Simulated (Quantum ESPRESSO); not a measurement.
# AlAs under biaxial strain, [001] free, part 2 of 4

How do the gap, the valleys and the masses of AlAs change in a film strained to its substrate, grown along [001]? The cell was relaxed beforehand at this level; its volume lies 3.6 % over that of the starting entry.

Quantum ESPRESSO 7.5; DFT PBE, spin-orbit coupling, plane waves, PseudoDojo fully relativistic norm-conserving pseudopotentials, table fr-pbe-0.4-standard.

So far, gap (eV): step 4 (band edges, strain +0 %) 1.40; step 6 (strain -0.005) 1.36; step 8 (strain 0.005) 1.36.

### Step 9. Cell, strain -1 %

The cell differs from the one that the last finished run ended in (c 4.071 → 4.010 Å, α 59.8 → 60.3°, β 59.8 → 60.3°, γ 60.3 → 59.4°; other edges change by under 0.2 %).

The input, scf.in:

```
&CONTROL
  calculation = 'scf'
  prefix      = 'x'
  outdir      = './tmp'
  pseudo_dir  = './pseudo'
  tprnfor     = .true.
  tstress     = .true.
/
&SYSTEM
  ibrav       = 0
  nat         = 2
  ntyp        = 2
  ecutwfc     = 84.0
  occupations = 'smearing'
  smearing    = 'gaussian'
  degauss     = 0.001
  noncolin    = .true.
  lspinorb    = .true.
/
&ELECTRONS
  conv_thr         = 1.0d-10
  mixing_beta      = 0.7
  electron_maxstep = 100
/
ATOMIC_SPECIES
 Al     26.9815  Al.upf
 As     74.9216  As.upf
CELL_PARAMETERS angstrom
     0.000000000    2.835533934    2.891479534
     2.835533934    0.000000000    2.891479534
     2.835533934    2.835533934    0.000000000
ATOMIC_POSITIONS crystal
 Al     0.000000000   0.000000000   0.000000000
 As     0.750000000   0.750000000   0.750000000
K_POINTS automatic
 6 6 6 0 0 0
```

Run with:

```console
OMP_NUM_THREADS=1 mpirun -n 4 pw.x -nk 4 -in scf.in > scf.out
```

The log of the run:

```text
[banner, memory and clock lines left out]
Program PWSCF v.7.5

     Message from routine setup:
     using ibrav=0 with symmetry is DISCOURAGED, use correct ibrav instead

     G-vector sticks info

     bravais-lattice index     =            0
     lattice parameter (alat)  =       7.6530  a.u.
     unit-cell volume          =     313.7736 (a.u.)^3
     number of atoms/cell      =            2
     number of atomic types    =            2
[...]
Total force =     0.000000     Total SCF correction =     0.000000

     Computing stress (Cartesian axis) and pressure

          total   stress  (Ry/bohr**3)                   (kbar)     P=        7.52
   0.00007662   0.00000000  -0.00000000           11.27        0.00       -0.00
  -0.00000000   0.00007662   0.00000000           -0.00       11.27        0.00
   0.00000000  -0.00000000   0.00000007            0.00       -0.00        0.01

     XML data file, charge density, pseudopotentials, collected wavefunctions
[key lines of the parts left out:]
!    total energy              =    -216.78894432 Ry
the Fermi energy is     6.7190 ev
convergence has been achieved in   8 iterations
```

Wall time 35 s (4 MPI ranks of Intel Xeon at 2.80GHz (Skylake/Cascade Lake), shared host); peak memory 0.17 GiB; 2.3 min of CPU time.

With a free strain of +0.95 %, built into this cell, the stress on the free axis is gone.

### Step 10. Band edges, strain -1 %

The input, bands.in:

```
&CONTROL
  verbosity = 'high'
  calculation = 'bands'
  prefix      = 'x'
  outdir      = './tmp'
  pseudo_dir  = './pseudo'
/
&SYSTEM
  nbnd = 34
  ibrav       = 0
  nat         = 2
  ntyp        = 2
  ecutwfc     = 84.0
  occupations = 'smearing'
  smearing    = 'gaussian'
  degauss     = 0.001
  noncolin    = .true.
  lspinorb    = .true.
/
&ELECTRONS
  diago_full_acc = .true.
  diago_thr_init = 1.0d-9
  conv_thr         = 1.0d-10
  mixing_beta      = 0.7
  electron_maxstep = 100
/
ATOMIC_SPECIES
 Al     26.9815  Al.upf
 As     74.9216  As.upf
CELL_PARAMETERS angstrom
     0.000000000    2.835533934    2.891479534
     2.835533934    0.000000000    2.891479534
     2.835533934    2.835533934    0.000000000
ATOMIC_POSITIONS crystal
 Al     0.000000000   0.000000000   0.000000000
 As     0.750000000   0.750000000   0.750000000
K_POINTS crystal
 212
   0.000000000  0.500000000  0.500000000 1
   0.000000000  0.518051570  0.518051570 1
   0.018051570  0.500000000  0.518051570 1
   0.018407730  0.518407730  0.500000000 1
   0.012764387  0.512764387  0.525528775 1
  -0.012764387  0.512764387  0.500000000 1
   0.013016231  0.525780618  0.512764387 1
  -0.013016231  0.499748156  0.512764387 1
      [... 204 more points cut here ...]
```

Run with:

```console
OMP_NUM_THREADS=1 mpirun -n 4 pw.x -nk 4 -in bands.in > bands.out
```

The log of the run:

```text
[banner, memory and clock lines left out]
Program PWSCF v.7.5

     Atomic positions and unit cell read from directory:
     ./tmp/x.save/

     Message from routine setup:
     using ibrav=0 with symmetry is DISCOURAGED, use correct ibrav instead

     G-vector sticks info

     bravais-lattice index     =            0
     lattice parameter (alat)  =       7.6530  a.u.
     unit-cell volume          =     313.7736 (a.u.)^3
     number of atoms/cell      =            2
     number of atomic types    =            2
     number of electrons       =        18.00
[...]
k = 0.7399 0.0000 0.0000 (  4080 PWs)   bands (ev):

[...]
19.0876  19.0878

          k = 0.7141 0.0258-0.0000 (  4078 PWs)   bands (ev):

[...]
19.2895  19.2905

          k = 0.7141 0.0000 0.0258 (  4070 PWs)   bands (ev):

[...]
19.3138  19.3155

     [... levels at further points cut ...]
          k = 0.0112-0.0112-0.0112 (  4077 PWs)   bands (ev):

[...]
6.3527   6.3532   8.1153   8.1154  10.4624  10.4648  10.4901  10.4906
    10.5176  10.5196  14.9973  14.9974  15.0373  15.0381  15.3872  15.3880
    17.3023  17.3032

     XML data file, pseudopotentials, collected wavefunctions
```

It took 3.6 min on 4 MPI ranks; peak memory 0.12 GiB.

Principal masses from central differences at 0.008 and 0.03 1/Å; none where several bands meet, where no mass tensor could be fitted or where the gap at the point is too small for a parabola; 0.04 and 0.08 1/Å away from Γ, extrapolated to zero step, since the plane-wave count jumps with k; none for the valence maximum, since another band lies close below it and the curvature changes within a few kT or between the two step lengths. Band extrema:

```csv
band,point,k1,k2,k3,valleys in the zone,degeneracy,E - E_VBM (eV),direct gap there (eV),m1 (m_e),m2 (m_e),m3 (m_e),DOS mass of one valley (m_e),conductivity mass (m_e),non-parabolicity (1/eV)
conduction,"(0,0.5,0.5)",0,0.5,0.5,2,2,1.317,3.546,0.243,0.247,0.893,0.377,0.323,-
conduction,"(0.5,0.5,0)",0.5,0.5,0,1,2,1.411,3.51,0.235,0.235,0.866,0.363,0.31,-
conduction,Γ,0,0,0,1,2,1.718,1.718,0.105,0.105,0.106,0.105,0.105,0.67
valence,Γ,0,0,0,1,2,0,1.718,-,-,-,-,-,-
```

The gap is 1.317 eV, -81 meV against the first member of the series.

### Step 11. Cell, strain +1 %

The cell differs from the one that the last finished run ended in (c 4.010 → 4.091 Å, α 60.3 → 59.7°, β 60.3 → 59.7°, γ 59.4 → 60.6°; other edges change by under 0.2 %).

scf.in: that of step 9 with these lines changed.

```diff
@@ -28,5 +28,5 @@
 CELL_PARAMETERS angstrom
-     0.000000000    2.835533934    2.891479534
-     2.835533934    0.000000000    2.891479534
-     2.835533934    2.835533934    0.000000000
+     0.000000000    2.892817448    2.837777214
+     2.892817448    0.000000000    2.837777214
+     2.892817448    2.892817448    0.000000000
 ATOMIC_POSITIONS crystal
```

Run with:

```console
OMP_NUM_THREADS=1 mpirun -n 4 pw.x -nk 4 -in scf.in > scf.out
```

The log of the run:

```text
[banner, memory and clock lines left out]
Program PWSCF v.7.5

     Message from routine setup:
     using ibrav=0 with symmetry is DISCOURAGED, use correct ibrav instead

     G-vector sticks info

     bravais-lattice index     =            0
     lattice parameter (alat)  =       7.6578  a.u.
     unit-cell volume          =     320.5140 (a.u.)^3
     number of atoms/cell      =            2
     number of atomic types    =            2
[...]
Total force =     0.000000     Total SCF correction =     0.000000

     Computing stress (Cartesian axis) and pressure

          total   stress  (Ry/bohr**3)                   (kbar)     P=       -6.83
  -0.00006975  -0.00000000   0.00000000          -10.26       -0.00        0.00
  -0.00000000  -0.00006975  -0.00000000           -0.00      -10.26       -0.00
   0.00000000  -0.00000000   0.00000017            0.00       -0.00        0.03

     XML data file, charge density, pseudopotentials, collected wavefunctions
[key lines of the parts left out:]
!    total energy              =    -216.78896997 Ry
the Fermi energy is     6.3675 ev
convergence has been achieved in   9 iterations
```

Run time: 44 s. Hardware: 4 MPI ranks; peak memory 0.17 GiB.

With a free strain of -0.92 %, built into this cell, the stress on the free axis is gone.

### Step 12. Band edges, strain +1 %

The input, bands.in:

```
&CONTROL
  verbosity = 'high'
  calculation = 'bands'
  prefix      = 'x'
  outdir      = './tmp'
  pseudo_dir  = './pseudo'
/
&SYSTEM
  nbnd = 34
  ibrav       = 0
  nat         = 2
  ntyp        = 2
  ecutwfc     = 84.0
  occupations = 'smearing'
  smearing    = 'gaussian'
  degauss     = 0.001
  noncolin    = .true.
  lspinorb    = .true.
/
&ELECTRONS
  diago_full_acc = .true.
  diago_thr_init = 1.0d-9
  conv_thr         = 1.0d-10
  mixing_beta      = 0.7
  electron_maxstep = 100
/
ATOMIC_SPECIES
 Al     26.9815  Al.upf
 As     74.9216  As.upf
CELL_PARAMETERS angstrom
     0.000000000    2.892817448    2.837777214
     2.892817448    0.000000000    2.837777214
     2.892817448    2.892817448    0.000000000
ATOMIC_POSITIONS crystal
 Al     0.000000000   0.000000000   0.000000000
 As     0.750000000   0.750000000   0.750000000
K_POINTS crystal
 212
   0.000000000  0.500000000  0.500000000 1
   0.000000000  0.518416248  0.518416248 1
   0.018416248  0.500000000  0.518416248 1
   0.018065851  0.518065851  0.500000000 1
   0.013022254  0.513022254  0.526044507 1
  -0.013022254  0.513022254  0.500000000 1
   0.012774486  0.525796739  0.513022254 1
  -0.012774486  0.500247768  0.513022254 1
      [... 204 more points cut here ...]
```

Run with:

```console
OMP_NUM_THREADS=1 mpirun -n 4 pw.x -nk 4 -in bands.in > bands.out
```

The log of the run:

```text
[banner, memory and clock lines left out]
Program PWSCF v.7.5

     Atomic positions and unit cell read from directory:
     ./tmp/x.save/

     Message from routine setup:
     using ibrav=0 with symmetry is DISCOURAGED, use correct ibrav instead

     G-vector sticks info

     bravais-lattice index     =            0
     lattice parameter (alat)  =       7.6578  a.u.
     unit-cell volume          =     320.5140 (a.u.)^3
     number of atoms/cell      =            2
     number of atomic types    =            2
     number of electrons       =        18.00
[...]
k = 0.7262-0.0000 0.0000 (  4164 PWs)   bands (ev):

[...]
18.7914  18.7917

          k = 0.7004 0.0258 0.0000 (  4168 PWs)   bands (ev):

[...]
18.9443  18.9550

          k = 0.7004 0.0000 0.0258 (  4164 PWs)   bands (ev):

[...]
18.8525  18.8541

     [... levels at further points cut ...]
          k = 0.0112-0.0112-0.0112 (  4187 PWs)   bands (ev):

[...]
6.1253   6.1276   7.7266   7.7266  10.1945  10.1974  10.2340  10.2365
    10.2499  10.2502  14.6656  14.6657  14.7727  14.7735  15.1018  15.1028
    17.1482  17.1498

     XML data file, pseudopotentials, collected wavefunctions
```

Run time: 3.9 min. Hardware: 4 MPI ranks; peak memory 0.12 GiB; 15 min of CPU time.

Principal masses from central differences at 0.008 and 0.03 1/Å; none where several bands meet, where no mass tensor could be fitted or where the gap at the point is too small for a parabola; 0.04 and 0.08 1/Å away from Γ, extrapolated to zero step, since the plane-wave count jumps with k; none for the valence maximum, since another band lies close below it and the curvature changes within a few kT or between the two step lengths. Band extrema:

```csv
band,point,k1,k2,k3,valleys in the zone,degeneracy,E - E_VBM (eV),direct gap there (eV),m1 (m_e),m2 (m_e),m3 (m_e),DOS mass of one valley (m_e),conductivity mass (m_e),non-parabolicity (1/eV)
conduction,"(0,0.5,0.5)",0,0.5,0.5,2,2,1.41,3.51,0.239,0.243,0.898,0.374,0.319,-
conduction,"(0.5,0.5,0)",0.5,0.5,0,1,2,1.322,3.546,0.252,0.252,0.947,0.391,0.333,-
conduction,Γ,0,0,0,1,2,1.553,1.553,0.0973,0.0988,0.0988,0.0983,0.0983,0.72
valence,Γ,0,0,0,1,2,0,1.553,-,-,-,-,-,-
```

The gap is 1.322 eV, -76 meV against the first member of the series.

### Step 13. Cell, strain -2 %

The cell differs from the one that the last finished run ended in (c 4.091 → 3.970 Å, α 59.7 → 60.6°, β 59.7 → 60.6°, γ 60.6 → 58.7°; other edges change by under 0.2 %).

scf.in: that of step 11 with these lines changed.

```diff
@@ -28,5 +28,5 @@
 CELL_PARAMETERS angstrom
-     0.000000000    2.892817448    2.837777214
-     2.892817448    0.000000000    2.837777214
-     2.892817448    2.892817448    0.000000000
+     0.000000000    2.806892177    2.917585099
+     2.806892177    0.000000000    2.917585099
+     2.806892177    2.806892177    0.000000000
 ATOMIC_POSITIONS crystal
```

Run with:

```console
OMP_NUM_THREADS=1 mpirun -n 4 pw.x -nk 4 -in scf.in > scf.out
```

The log of the run:

```text
[banner, memory and clock lines left out]
Program PWSCF v.7.5

     Message from routine setup:
     using ibrav=0 with symmetry is DISCOURAGED, use correct ibrav instead

     G-vector sticks info

     bravais-lattice index     =            0
     lattice parameter (alat)  =       7.6507  a.u.
     unit-cell volume          =     310.2427 (a.u.)^3
     number of atoms/cell      =            2
     number of atomic types    =            2
[...]
Total force =     0.000000     Total SCF correction =     0.000000

     Computing stress (Cartesian axis) and pressure

          total   stress  (Ry/bohr**3)                   (kbar)     P=       15.39
   0.00015701   0.00000000  -0.00000000           23.10        0.00       -0.00
  -0.00000000   0.00015701  -0.00000000           -0.00       23.10       -0.00
   0.00000000  -0.00000000  -0.00000011            0.00       -0.00       -0.02

     XML data file, charge density, pseudopotentials, collected wavefunctions
[key lines of the parts left out:]
!    total energy              =    -216.78820575 Ry
the Fermi energy is     6.9944 ev
convergence has been achieved in   8 iterations
```

Wall time 40 s (4 MPI ranks); peak memory 0.17 GiB; 2.6 min of CPU time.

With a free strain of +1.86 %, built into this cell, the stress on the free axis is gone.

### Step 14. Band edges, strain -2 %

The input, bands.in:

```
&CONTROL
  verbosity = 'high'
  calculation = 'bands'
  prefix      = 'x'
  outdir      = './tmp'
  pseudo_dir  = './pseudo'
/
&SYSTEM
  nbnd = 34
  ibrav       = 0
  nat         = 2
  ntyp        = 2
  ecutwfc     = 84.0
  occupations = 'smearing'
  smearing    = 'gaussian'
  degauss     = 0.001
  noncolin    = .true.
  lspinorb    = .true.
/
&ELECTRONS
  diago_full_acc = .true.
  diago_thr_init = 1.0d-9
  conv_thr         = 1.0d-10
  mixing_beta      = 0.7
  electron_maxstep = 100
/
ATOMIC_SPECIES
 Al     26.9815  Al.upf
 As     74.9216  As.upf
CELL_PARAMETERS angstrom
     0.000000000    2.806892177    2.917585099
     2.806892177    0.000000000    2.917585099
     2.806892177    2.806892177    0.000000000
ATOMIC_POSITIONS crystal
 Al     0.000000000   0.000000000   0.000000000
 As     0.750000000   0.750000000   0.750000000
K_POINTS crystal
 212
   0.000000000  0.500000000  0.500000000 1
   0.000000000  0.517869231  0.517869231 1
   0.017869231  0.500000000  0.517869231 1
   0.018573924  0.518573924  0.500000000 1
   0.012635454  0.512635454  0.525270908 1
  -0.012635454  0.512635454  0.500000000 1
   0.013133747  0.525769201  0.512635454 1
  -0.013133747  0.499501707  0.512635454 1
      [... 204 more points cut here ...]
```

Run with:

```console
OMP_NUM_THREADS=1 mpirun -n 4 pw.x -nk 4 -in bands.in > bands.out
```

The log of the run:

```text
[banner, memory and clock lines left out]
Program PWSCF v.7.5

     Atomic positions and unit cell read from directory:
     ./tmp/x.save/

     Message from routine setup:
     using ibrav=0 with symmetry is DISCOURAGED, use correct ibrav instead

     G-vector sticks info

     bravais-lattice index     =            0
     lattice parameter (alat)  =       7.6507  a.u.
     unit-cell volume          =     310.2427 (a.u.)^3
     number of atoms/cell      =            2
     number of atomic types    =            2
     number of electrons       =        18.00
[...]
k = 0.7470 0.0000 0.0000 (  4038 PWs)   bands (ev):

[...]
19.4144  19.4199

          k = 0.7212 0.0258-0.0000 (  4036 PWs)   bands (ev):

[...]
19.2624  19.2625

          k = 0.7212-0.0000 0.0258 (  4032 PWs)   bands (ev):

[...]
19.4900  19.5000

     [... levels at further points cut ...]
          k = 0.0112-0.0112-0.0112 (  4005 PWs)   bands (ev):

[...]
6.5121   6.5126   8.3171   8.3171  10.6013  10.6048  10.6276  10.6282
    10.6851  10.6877  14.9791  14.9796  15.1956  15.1957  15.7130  15.7139
    17.1650  17.1658

     XML data file, pseudopotentials, collected wavefunctions
```

Elapsed: 3.5 min, on 4 MPI ranks; peak memory 0.12 GiB.

Principal masses from central differences at 0.008 and 0.03 1/Å; none where several bands meet, where no mass tensor could be fitted or where the gap at the point is too small for a parabola; 0.04 and 0.08 1/Å away from Γ, extrapolated to zero step, since the plane-wave count jumps with k. Band extrema:

```csv
band,point,k1,k2,k3,valleys in the zone,degeneracy,E - E_VBM (eV),direct gap there (eV),m1 (m_e),m2 (m_e),m3 (m_e),DOS mass of one valley (m_e),conductivity mass (m_e),non-parabolicity (1/eV)
conduction,"(0,0.5,0.5)",0,0.5,0.5,2,2,1.232,3.562,0.243,0.251,0.888,0.378,0.325,-
conduction,"(0.5,0.5,0)",0.5,0.5,0,1,2,1.423,3.493,0.227,0.227,0.85,0.352,0.3,-
conduction,Γ,0,0,0,1,2,1.76,1.76,0.108,0.108,0.109,0.108,0.108,0.66
valence,Γ,0,0,0,1,2,0,1.76,0.172,0.172,0.469,0.24,0.218,-
```

The gap is 1.232 eV, -165 meV against the first member of the series.

### Step 15. Cell, strain +2 %

The cell differs from the one that the last finished run ended in (c 3.970 → 4.132 Å, α 60.6 → 59.4°, β 60.6 → 59.4°, γ 58.7 → 61.3°; other edges change by under 0.2 %).

scf.in: that of step 13 with these lines changed.

```diff
@@ -28,5 +28,5 @@
 CELL_PARAMETERS angstrom
-     0.000000000    2.806892177    2.917585099
-     2.806892177    0.000000000    2.917585099
-     2.806892177    2.806892177    0.000000000
+     0.000000000    2.921459205    2.810766283
+     2.921459205    0.000000000    2.810766283
+     2.921459205    2.921459205    0.000000000
 ATOMIC_POSITIONS crystal
```

Run with:

```console
OMP_NUM_THREADS=1 mpirun -n 4 pw.x -nk 4 -in scf.in > scf.out
```

The log of the run:

```text
[banner, memory and clock lines left out]
Program PWSCF v.7.5

     Message from routine setup:
     using ibrav=0 with symmetry is DISCOURAGED, use correct ibrav instead

     G-vector sticks info

     bravais-lattice index     =            0
     lattice parameter (alat)  =       7.6610  a.u.
     unit-cell volume          =     323.7807 (a.u.)^3
     number of atoms/cell      =            2
     number of atomic types    =            2
[...]
Total force =     0.000000     Total SCF correction =     0.000000

     Computing stress (Cartesian axis) and pressure

          total   stress  (Ry/bohr**3)                   (kbar)     P=      -13.47
  -0.00013678   0.00000000  -0.00000000          -20.12        0.00       -0.00
   0.00000000  -0.00013678  -0.00000000            0.00      -20.12       -0.00
  -0.00000000  -0.00000000  -0.00000123           -0.00       -0.00       -0.18

     XML data file, charge density, pseudopotentials, collected wavefunctions
[key lines of the parts left out:]
!    total energy              =    -216.78831561 Ry
the Fermi energy is     6.2731 ev
convergence has been achieved in   9 iterations
```

Run time: 35 s. Hardware: 4 MPI ranks; peak memory 0.18 GiB; 2.3 min of CPU time.

With a free strain of -1.86 %, built into this cell, the stress on the free axis is gone.

(Continued in part 3 of 4.)

[Launcher and loader lines and one remark on files are left out of these logs.]

[Logs are printed without paths, hosts, clocks, repeated set-up lines and the standing remarks that a program may print on its own settings, such as how far it seeks lower states.]

[Hosts, paths, dates, database ids (printed as entryN), source tags and the programs' standing remarks are cut or masked in the printed files.]
